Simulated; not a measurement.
# Optical spectrum of CaCu2S2, level by level

How far do the settings move the optical read-outs of CaCu2S2?

Method: DFT, PBE, plane-wave PAW, default files, scalar-relativistic, independent-particle optical response without local fields.

### Step 1. The structure

It takes space group P-3m1 (No. 164, trigonal). The conventional cell has a = 3.940 Å, b = 3.940 Å, c = 6.523 Å, α = 90.00°, β = 90.00°, γ = 120.00°. Nearest to Cu lie 4 S at 2.41 Å. Ca has 6 S at 2.81 Å nearest. Nearest to S lie 4 Cu at 2.41 Å and 3 Ca at 2.81 Å. Farther neighbours and most contacts between anions are not listed.

### Step 2. Spectrum

The spectrum is a sum over vertical transitions between filled and empty bands at the fixed density, so many empty bands are needed.

input.yaml

```yaml
crystal:
  lattice:
    - [3.9399999606, 0.0, 0.0]
    - [-1.9699999803, 3.4121400568, 0.0]
    - [0.0, 0.0, 6.523]
  atoms:
    - { symbol: Cu, position: [0.6666666667, 0.3333333333, 0.62351] }
    - { symbol: Cu, position: [0.3333333333, 0.6666666667, 0.37649] }
    - { symbol: Ca, position: [0.0, 0.0, 0.0] }
    - { symbol: S, position: [0.6666666667, 0.3333333333, 0.2537] }
    - { symbol: S, position: [0.3333333333, 0.6666666667, 0.7463] }
kpoints:
  mp_grid: { grid: [7, 7, 4] }
scf:
  occupations: { method: fixed }
hamiltonian:
  xc: pbe
  pseudopotentials: { kind: paw }
output:
  optics:
    e_range: [0, 22]
    de: 0.05
    sigma: 0.2
    nscf_kmesh: { grid: [9, 9, 5] }
    bands: { spectra_wanted_up_to: 22 }
```

On the command line:

```console
$ dft run input.yaml --threads 4 --pin off --max-ram 8192MiB --backend cpu --events-out ev --progress --plain --runs-dir out
```

Numbers of over 12 decimals in the logs are rounded to 6 here.

Log:

```text
[...]
Crystal: 5 atoms, lattice volume = 87.694 Å³
Basis set: ecut = 420 eV, 1761 PW (Γ)
Bands: 36, of which v1, the nominal top of the filled ones, is band 30 counted from 1 (29 counted from 0)
[...]
Space group: P-3m1 (ITA 164), of the structure as read, at distance tolerance 4.4e-5 Å
k-points: 28 of 196
[...]
preconditioner: auto → Resta (q_TF=auto, 2.561 Å⁻¹)  ε∞=7.4  [insulator: Δε(μ)=1.075 eV  Ē_g=10.172 eV  n_scr=22 (ndim 8)  ℏωp=25.7 eV  f_vac=0.020  ε∞_Penn≈7.4]
[...]
SCF 1 converged in 11 iterations: F = -16876.012622 eV  dr2 = 3.48e-12
[...]
SCF converged after 11 iterations
Free energy (F): -16876.012622 eV
[...]
Fermi energy:    9.987047 eV
[...]
(head of the table of spectra)
# eps_inf(xx yy zz) = 8.679884 8.679884 9.039063
# eps_inf_bands = all
# eps_inf_summed_bands(xx yy zz) = 8.609625 8.609625 8.968692
# eps_inf_completed(xx yy zz) = 8.679884 8.679884 9.039063
# k_sum = mesh_cells
# eps2_relative_error = 0.0007
# eps_inf_relative_error = 0.0037
# f_sum_n_eff(xx yy zz) = 26.294209 26.294209 26.317686 of n_electrons = 60.000000
# f_sum_n_eff_momentum_only(xx yy zz) = 25.618824 25.618824 25.621509
# n_bands = 82
# n_bands_set_by = photon_energy
# valid_up_to_ev = 30.818338
# evaluated_top_ev = 147.050000
# all_electron_strengths = true
# band_completion = completed
# lanczos_steps = 8
# wanted_up_to_ev = 22.000000
# change_inside_cells = 0.0006 (estimated)
```

Elapsed: 74 s, on 4 threads of Intel Xeon Platinum 8259CL at 2.50GHz (Skylake/Cascade Lake), shared host; peak memory 1.8 GiB; 4.8 min of CPU time.

This step gave:

| Property | Result |
| --- | --- |
| electronic dielectric constant ε∞, mean over x, y and z (by symmetry where fewer were run) | 8.800 |
| absorption onset, first axis (α over 10⁴ cm⁻¹, or the direct gap if that lies higher) | 1.189 eV |
| main peak of Im epsilon, first axis | 3.554 eV |
| centre of weight of the strongest loss peak in the window | 17.48 eV |
| photocurrent from vertical transitions in a film 500 nm thick on a perfect mirror (two passes), AM1.5G, no front reflection, all carriers collected | 39.67 mA/cm² |
| least direct gap on the mesh | 1.077 eV |
| bands summed | 82 |
| spectra valid up to | 30.82 eV |
| program's estimate of the k-sum error in Im epsilon | 0.07 % |
| electrons in the f-sum | 26.29 |

The Im ε has structure finer than the step of the table below, so its rows give means over 1 eV, whole bins alone (the curve runs from 0 to 22 eV). Peaks (eV: height): E ∥ x or y 3.5: 9.57, 7.0: 8.77; E ∥ z 3.0: 13.9, 7.0: 9.97.

Table of Im ε by photon energy; means over each step:

| photon energy (eV) | E ∥ x or y | E ∥ z |
| --- | --- | --- |
| 1 | 0.313 | 0.293 |
| 2 | 1.92 | 1.70 |
| 3 | 7.78 | 10.2 |
| 4 | 8.17 | 7.55 |
| 5 | 6.28 | 7.31 |
| 6 | 7.27 | 6.71 |
| 7 | 8.05 | 8.49 |
| 8 | 6.79 | 6.03 |
| 9 | 4.61 | 4.13 |
| 10 | 2.22 | 2.41 |
| 11 | 1.88 | 1.96 |
| 12 | 1.73 | 1.70 |
| 13 | 1.23 | 1.21 |
| 14 | 0.976 | 1.02 |
| 15 | 0.717 | 0.924 |
| 16 | 0.734 | 0.822 |
| 17 | 0.580 | 0.530 |
| 18 | 0.515 | 0.325 |
| 19 | 0.352 | 0.306 |
| 20 | 0.283 | 0.284 |
| 21 | 0.243 | 0.239 |

### Step 3. Sum at the mesh points, 9×9×5

Without k·p interpolation the sum runs over the mesh points alone, as most programs do it; it is cheaper and noisier.

input.yaml, as its differences from that of step 2:

```diff
@@ -24,2 +24,3 @@
     nscf_kmesh: { grid: [9, 9, 5] }
+    kdotp_interpolation: "off"
     bands: { spectra_wanted_up_to: 22 }
```

Log:

```text
[...]
Crystal: 5 atoms, lattice volume = 87.694 Å³
Basis set: ecut = 420 eV, 1761 PW (Γ)
Bands: 36, of which v1, the nominal top of the filled ones, is band 30 counted from 1 (29 counted from 0)
[...]
k-points: 28 of 196
[...]
SCF 1 converged in 11 iterations: F = -16876.012622 eV  dr2 = 3.48e-12
[...]
SCF converged after 11 iterations
Free energy (F): -16876.012622 eV
[...]
Fermi energy:    9.987047 eV
[...]
(head of the table of spectra)
# eps_inf(xx yy zz) = 8.834441 8.834441 9.080505
# eps_inf_bands = all
# eps_inf_summed_bands(xx yy zz) = 8.764182 8.764182 9.010133
# eps_inf_completed(xx yy zz) = 8.834441 8.834441 9.080505
# k_sum = mesh_points (output.optics.kdotp_interpolation: off)
# eps_inf_relative_error = 0.0115
# f_sum_n_eff(xx yy zz) = 26.302522 26.302522 26.320353 of n_electrons = 60.000000
# f_sum_n_eff_momentum_only(xx yy zz) = 25.635571 25.635571 25.623321
# n_bands = 82
# n_bands_set_by = photon_energy
# valid_up_to_ev = 31.070751
# evaluated_top_ev = 146.750000
# all_electron_strengths = true
# band_completion = completed
# lanczos_steps = 8
# wanted_up_to_ev = 22.000000
```

Run time: 14 s. Hardware: 4 threads; peak memory 0.76 GiB; 49 s of CPU time.

This step gave:

* electronic dielectric constant ε∞, mean over x, y and z (by symmetry where fewer were run): 8.916
* centre of weight of the strongest loss peak in the window: 17.55 eV
* spectra valid up to: 31.07 eV
* electrons in the f-sum: 26.30

The sum runs over mesh points 0.20 Å⁻¹ apart with no interpolation, so peaks are partly noise of the mesh and static values carry its error.

The Im ε, E ∥ x or y has structure finer than the step of the table below, so its rows give means over 0.5 eV, whole bins alone (the curve runs from 0 to 22 eV). Peaks (eV: height): base run 3.55: 9.57, 7.00: 8.77; sum at the mesh points, 9×9×5 3.60: 10.3, 6.55: 8.82, 7.85: 7.60.

The runs together, line E ∥ x or y. The Im ε, E ∥ x or y by photon energy; means over each step:

| photon energy (eV) | base run | sum at the mesh points, 9×9×5 |
| --- | --- | --- |
| 0.5 | 4.1e-4 | 0.00814 |
| 1.0 | 0.219 | 0.646 |
| 1.5 | 0.939 | 0.883 |
| 2.0 | 1.61 | 1.87 |
| 2.5 | 4.75 | 4.96 |
| 3.0 | 8.09 | 7.62 |
| 3.5 | 9.06 | 9.32 |
| 4.0 | 7.93 | 7.87 |
| 4.5 | 7.58 | 7.53 |
| 5.0 | 6.18 | 6.20 |
| 5.5 | 5.16 | 5.31 |
| 6.0 | 7.69 | 7.40 |
| 6.5 | 8.45 | 8.66 |
| 7.0 | 8.47 | 8.51 |
| 7.5 | 6.79 | 6.64 |
| 8.0 | 7.11 | 7.14 |
| 8.5 | 5.96 | 5.93 |
| 9.0 | 4.73 | 4.85 |
| 9.5 | 2.91 | 2.78 |
| 10.0 | 2.16 | 2.18 |
| 10.5 | 1.97 | 2.07 |
| 11.0 | 1.87 | 1.76 |
| 11.5 | 1.84 | 1.86 |
| 12.0 | 1.71 | 1.77 |
| 12.5 | 1.52 | 1.44 |
| 13.0 | 1.20 | 1.28 |
| 13.5 | 1.10 | 1.04 |
| 14.0 | 0.982 | 1.00 |
| 14.5 | 0.823 | 0.808 |
| 15.0 | 0.692 | 0.713 |
| 15.5 | 0.740 | 0.722 |
| 16.0 | 0.758 | 0.771 |
| 16.5 | 0.637 | 0.618 |
| 17.0 | 0.580 | 0.576 |
| 17.5 | 0.545 | 0.581 |
| 18.0 | 0.530 | 0.522 |
| 18.5 | 0.423 | 0.392 |
| 19.0 | 0.351 | 0.369 |
| 19.5 | 0.304 | 0.303 |
| 20.0 | 0.281 | 0.285 |
| 20.5 | 0.272 | 0.269 |
| 21.0 | 0.240 | 0.238 |
| 21.5 | 0.223 | 0.229 |

ε∞ goes from 8.80 to 8.92, the least direct gap stays at 1.08 eV and the centre of weight of the strongest loss peak goes from 17.5 to 17.6 eV, in 18 % of the base run's time.

### Step 4. Norm-conserving files

Against step 2, at the same geometry, the potentials and the cutoff change.

Another family of potentials for the same physics.

This step: DFT, PBE, plane waves, norm-conserving files, scalar-relativistic, independent-particle optical response without local fields.

input.yaml, as its differences from that of step 3:

```diff
@@ -17,3 +17,3 @@
   xc: pbe
-  pseudopotentials: { kind: paw }
+  pseudopotentials: { kind: nc }
 output:
@@ -24,3 +24,2 @@
     nscf_kmesh: { grid: [9, 9, 5] }
-    kdotp_interpolation: "off"
     bands: { spectra_wanted_up_to: 22 }
```

The cutoff isn't typed and follows the default for these files.

Log:

```text
[...]
Crystal: 5 atoms, lattice volume = 87.694 Å³
Basis set: ecut = 1251.723767 eV, 8797 PW (Γ)
Bands: 36, of which v1, the nominal top of the filled ones, is band 30 counted from 1 (29 counted from 0)
[...]
k-points: 28 of 196
[...]
SCF 1 converged in 11 iterations: F = -11984.232102 eV  dr2 = 4.34e-9
[...]
SCF converged after 11 iterations
Free energy (F): -11984.232102 eV
[...]
Fermi energy:    10.183047 eV
[...]
(head of the table of spectra)
# eps_inf(xx yy zz) = 8.668536 8.668536 9.034342
# eps_inf_bands = all
# eps_inf_summed_bands(xx yy zz) = 8.593864 8.593864 8.959582
# eps_inf_completed(xx yy zz) = 8.668536 8.668536 9.034342
# k_sum = mesh_cells
# eps2_relative_error = 0.0008
# eps_inf_relative_error = 0.0037
# f_sum_n_eff(xx yy zz) = 26.357073 26.357073 26.382066 of n_electrons = 60.000000
# f_sum_n_eff_momentum_only(xx yy zz) = 39.351155 39.351155 39.440307
# n_bands = 82
# n_bands_set_by = photon_energy
# valid_up_to_ev = 30.837546
# evaluated_top_ev = 147.050000
# band_completion = completed
# lanczos_steps = 15
# wanted_up_to_ev = 22.000000
# change_inside_cells = 0.0006 (estimated)
```

Wall time 2.1 min (4 threads); peak memory 2.6 GiB.

This step gave:

* electronic dielectric constant ε∞, mean over x, y and z (by symmetry where fewer were run): 8.790
* absorption onset, first axis (α over 10⁴ cm⁻¹, or the direct gap if that lies higher): 1.197 eV
* main peak of Im epsilon, first axis: 3.558 eV
* centre of weight of the strongest loss peak in the window: 17.45 eV
* photocurrent from vertical transitions in a film 500 nm thick on a perfect mirror (two passes), AM1.5G, no front reflection, all carriers collected: 39.45 mA/cm²
* least direct gap on the mesh: 1.084 eV
* spectra valid up to: 30.84 eV
* program's estimate of the k-sum error in Im epsilon: 0.08 %
* electrons in the f-sum: 26.36

The runs together, line E ∥ x or y. The Im ε, E ∥ x or y by photon energy; read off at these points:

| photon energy (eV) | base run | norm-conserving files |
| --- | --- | --- |
| 0.5 | 0 | 0 |
| 1.0 | 0.150 | 0.139 |
| 1.5 | 0.951 | 0.938 |
| 2.0 | 1.53 | 1.50 |
| 2.5 | 4.70 | 4.64 |
| 3.0 | 8.29 | 8.25 |
| 3.5 | 9.48 | 9.45 |
| 4.0 | 7.87 | 7.84 |
| 4.5 | 7.67 | 7.64 |
| 5.0 | 6.07 | 6.11 |
| 5.5 | 4.89 | 4.90 |
| 6.0 | 7.97 | 7.95 |
| 6.5 | 8.50 | 8.47 |
| 7.0 | 8.77 | 8.76 |
| 7.5 | 6.46 | 6.45 |
| 8.0 | 7.25 | 7.27 |
| 8.5 | 5.90 | 5.93 |
| 9.0 | 4.79 | 4.83 |
| 9.5 | 2.85 | 2.86 |
| 10.0 | 2.14 | 2.16 |
| 10.5 | 1.96 | 1.97 |
| 11.0 | 1.85 | 1.87 |
| 11.5 | 1.85 | 1.87 |
| 12.0 | 1.69 | 1.70 |
| 12.5 | 1.54 | 1.56 |
| 13.0 | 1.21 | 1.22 |
| 13.5 | 1.09 | 1.10 |
| 14.0 | 0.984 | 0.993 |
| 14.5 | 0.823 | 0.835 |
| 15.0 | 0.683 | 0.693 |
| 15.5 | 0.740 | 0.750 |
| 16.0 | 0.767 | 0.779 |
| 16.5 | 0.629 | 0.639 |
| 17.0 | 0.580 | 0.592 |
| 17.5 | 0.542 | 0.553 |
| 18.0 | 0.537 | 0.547 |
| 18.5 | 0.419 | 0.428 |
| 19.0 | 0.350 | 0.357 |
| 19.5 | 0.300 | 0.306 |
| 20.0 | 0.281 | 0.286 |
| 20.5 | 0.277 | 0.282 |
| 21.0 | 0.239 | 0.245 |
| 21.5 | 0.222 | 0.226 |
| 22.0 | 0.210 | 0.216 |

ε∞ hardly moves (8.800 to 8.790), the least direct gap stays at 1.08 eV, the onset goes from 1.19 to 1.20 eV and the main peak hardly moves (3.554 to 3.558 eV), at 1.7 times the base run's time.

### Step 5. All-electron LAPW

An all-electron basis checks the pseudopotential approximation; it sums at mesh points, without interpolation.

This step: DFT, PBE, all-electron LAPW, scalar-relativistic, independent-particle optical response without local fields.

input.yaml, as its differences from that of step 4:

```diff
@@ -17,3 +17,3 @@
   xc: pbe
-  pseudopotentials: { kind: nc }
+  pseudopotentials: { kind: all_electron, lapw: {} }
 output:
```

Log:

```text
[...]
Crystal: 5 atoms, lattice volume = 87.694 Å³
Basis set: ecut = 307.308879 eV, 1099 PW (Γ), exchange–correlation at level 2
Bands: 51, of which v1, the nominal top of the filled ones, is band 42 counted from 1 (41 counted from 0)
[...]
k-points: 28 of 196
[...]
SCF 1 converged in 16 iterations: F = -130313.083233 eV  dr2 = 1.18e-12
[...]
SCF converged after 16 iterations
Free energy (F): -130313.083233 eV
[...]
Fermi energy:    10.475852 eV
[...]
(head of the table of spectra)
# eps_inf(xx yy zz) = 8.771072 8.771072 9.021046
# eps_inf_bands = summed_not_served
# eps_inf_summed_bands(xx yy zz) = 8.771072 8.771072 9.021046
# eps_inf_relative_error = 0.0113
# f_sum_n_eff(xx yy zz) = 30.906576 30.906576 30.988311 of n_electrons = 84.000000
# n_bands = 105
# n_bands_set_by = photon_energy
# valid_up_to_ev = 36.365138
# evaluated_top_ev = 448.200000
```

Wall time 41 s (4 threads); peak memory 1.1 GiB.

Read-outs, printed or worked out from the files:

| Item | Value |
| --- | --- |
| electronic dielectric constant ε∞, mean over x, y and z (by symmetry where fewer were run) | 8.854 |
| centre of weight of the strongest loss peak in the window | 18.01 eV |
| least direct gap on the mesh | 1.079 eV |
| bands summed | 105 |
| spectra valid up to | 36.37 eV |
| electrons in the f-sum | 30.91 |

The sum runs over mesh points 0.20 Å⁻¹ apart with no interpolation, so peaks are partly noise of the mesh and static values carry its error.

The Im ε, E ∥ x or y has structure finer than the step of the table below, so its rows give means over 0.5 eV, whole bins alone (the curve runs from 0 to 22 eV). Peaks (eV: height): base run 3.55: 9.57, 7.00: 8.77; all-electron LAPW 3.60: 10.3, 6.55: 8.81, 7.85: 7.60.

The runs together, line E ∥ x or y. Table of Im ε, E ∥ x or y by photon energy; means over each step:

| photon energy (eV) | base run | all-electron LAPW |
| --- | --- | --- |
| 0.5 | 4.1e-4 | 0.00787 |
| 1.0 | 0.219 | 0.643 |
| 1.5 | 0.939 | 0.879 |
| 2.0 | 1.61 | 1.87 |
| 2.5 | 4.75 | 4.96 |
| 3.0 | 8.09 | 7.61 |
| 3.5 | 9.06 | 9.33 |
| 4.0 | 7.93 | 7.86 |
| 4.5 | 7.58 | 7.53 |
| 5.0 | 6.18 | 6.20 |
| 5.5 | 5.16 | 5.31 |
| 6.0 | 7.69 | 7.39 |
| 6.5 | 8.45 | 8.65 |
| 7.0 | 8.47 | 8.51 |
| 7.5 | 6.79 | 6.64 |
| 8.0 | 7.11 | 7.14 |
| 8.5 | 5.96 | 5.93 |
| 9.0 | 4.73 | 4.85 |
| 9.5 | 2.91 | 2.78 |
| 10.0 | 2.16 | 2.18 |
| 10.5 | 1.97 | 2.07 |
| 11.0 | 1.87 | 1.76 |
| 11.5 | 1.84 | 1.86 |
| 12.0 | 1.71 | 1.77 |
| 12.5 | 1.52 | 1.44 |
| 13.0 | 1.20 | 1.28 |
| 13.5 | 1.10 | 1.04 |
| 14.0 | 0.982 | 1.00 |
| 14.5 | 0.823 | 0.808 |
| 15.0 | 0.692 | 0.713 |
| 15.5 | 0.740 | 0.721 |
| 16.0 | 0.758 | 0.770 |
| 16.5 | 0.637 | 0.616 |
| 17.0 | 0.580 | 0.575 |
| 17.5 | 0.545 | 0.580 |
| 18.0 | 0.530 | 0.521 |
| 18.5 | 0.423 | 0.391 |
| 19.0 | 0.351 | 0.367 |
| 19.5 | 0.304 | 0.302 |
| 20.0 | 0.281 | 0.282 |
| 20.5 | 0.272 | 0.269 |
| 21.0 | 0.240 | 0.238 |
| 21.5 | 0.223 | 0.228 |

ε∞ goes from 8.80 to 8.85, the least direct gap stays at 1.08 eV and the centre of weight of the strongest loss peak goes from 17.5 to 18.0 eV, in 56 % of the base run's time. This run lacks the estimate for the higher bands; the summed bands alone gave 8.73 in the other. Part of this change is the error of a sum at mesh points without interpolation, not the method.

### Step 6. The ladder

Times are for 4 threads of Intel Xeon Platinum 8259CL at 2.50GHz (Skylake/Cascade Lake), shared host. Results by setting:

| no. | run | electronic dielectric constant ε∞, mean over x, y and z (by symmetry where fewer were run) | centre of weight of the strongest loss peak in the window (eV) | least direct gap on the mesh (eV) | time | memory (GiB) |
| --- | --- | --- | --- | --- | --- | --- |
| 1 | spectrum | 8.800 | 17.48 | 1.077 | 74 s | 1.8 |
| 2 | sum at the mesh points, 9×9×5 (k not converged) | 8.916 | 17.55 | 1.077 | 14 s | 0.76 |
| 3 | norm-conserving files | 8.790 | 17.45 | 1.084 | 2.1 min | 2.6 |
| 4 | all-electron LAPW (k not converged) | 8.854 | 18.01 | 1.079 | 41 s | 1.1 |

### Step 7. What came out

```yaml
electronic_dielectric_constant_eps_infinity_mean_over_x_y_and_z_by_symmetry_where_fewer_were_run_independent_particles: 8.80
absorption_onset_first_axis_alpha_over_1e4_cm_minus1_or_the_direct_gap_if_that_lies_higher: 1.19 eV
main_peak_of_im_epsilon_first_axis: 3.55 eV
centre_of_weight_of_the_strongest_loss_peak_in_the_window_first_axis: 17.5 eV
photocurrent_from_vertical_transitions_in_a_film_500_nm_thick_on_a_perfect_mirror_two_passes_am1p5g_no_front_reflection_all_carriers_collected: 39.7 mA/cm²
```

ε∞ moves most in “all-electron LAPW, against the summed bands alone” (+1 %, partly through the sum over k) and “sum at the mesh points, 9×9×5” (+1 %). It changes by under 1 % in “norm-conserving files”. The absorption coefficient passes 10⁴ cm⁻¹ at 1.19 eV, in the infrared, so it absorbs across the visible. Excitons and phonon-assisted transitions are missing, and so are local fields; PBE gaps are as a rule too small, which pulls the onset down and ε∞ up. In the base run ε includes the program's bounded estimate of what the bands above those summed add.

[Logs are printed without paths, hosts, clocks, repeated set-up lines and the standing remarks that a program may print on its own settings, such as how far it seeks lower states.]

[Hosts, paths, dates, database ids (printed as entryN), source tags and the programs' standing remarks are cut or masked in the printed files.]
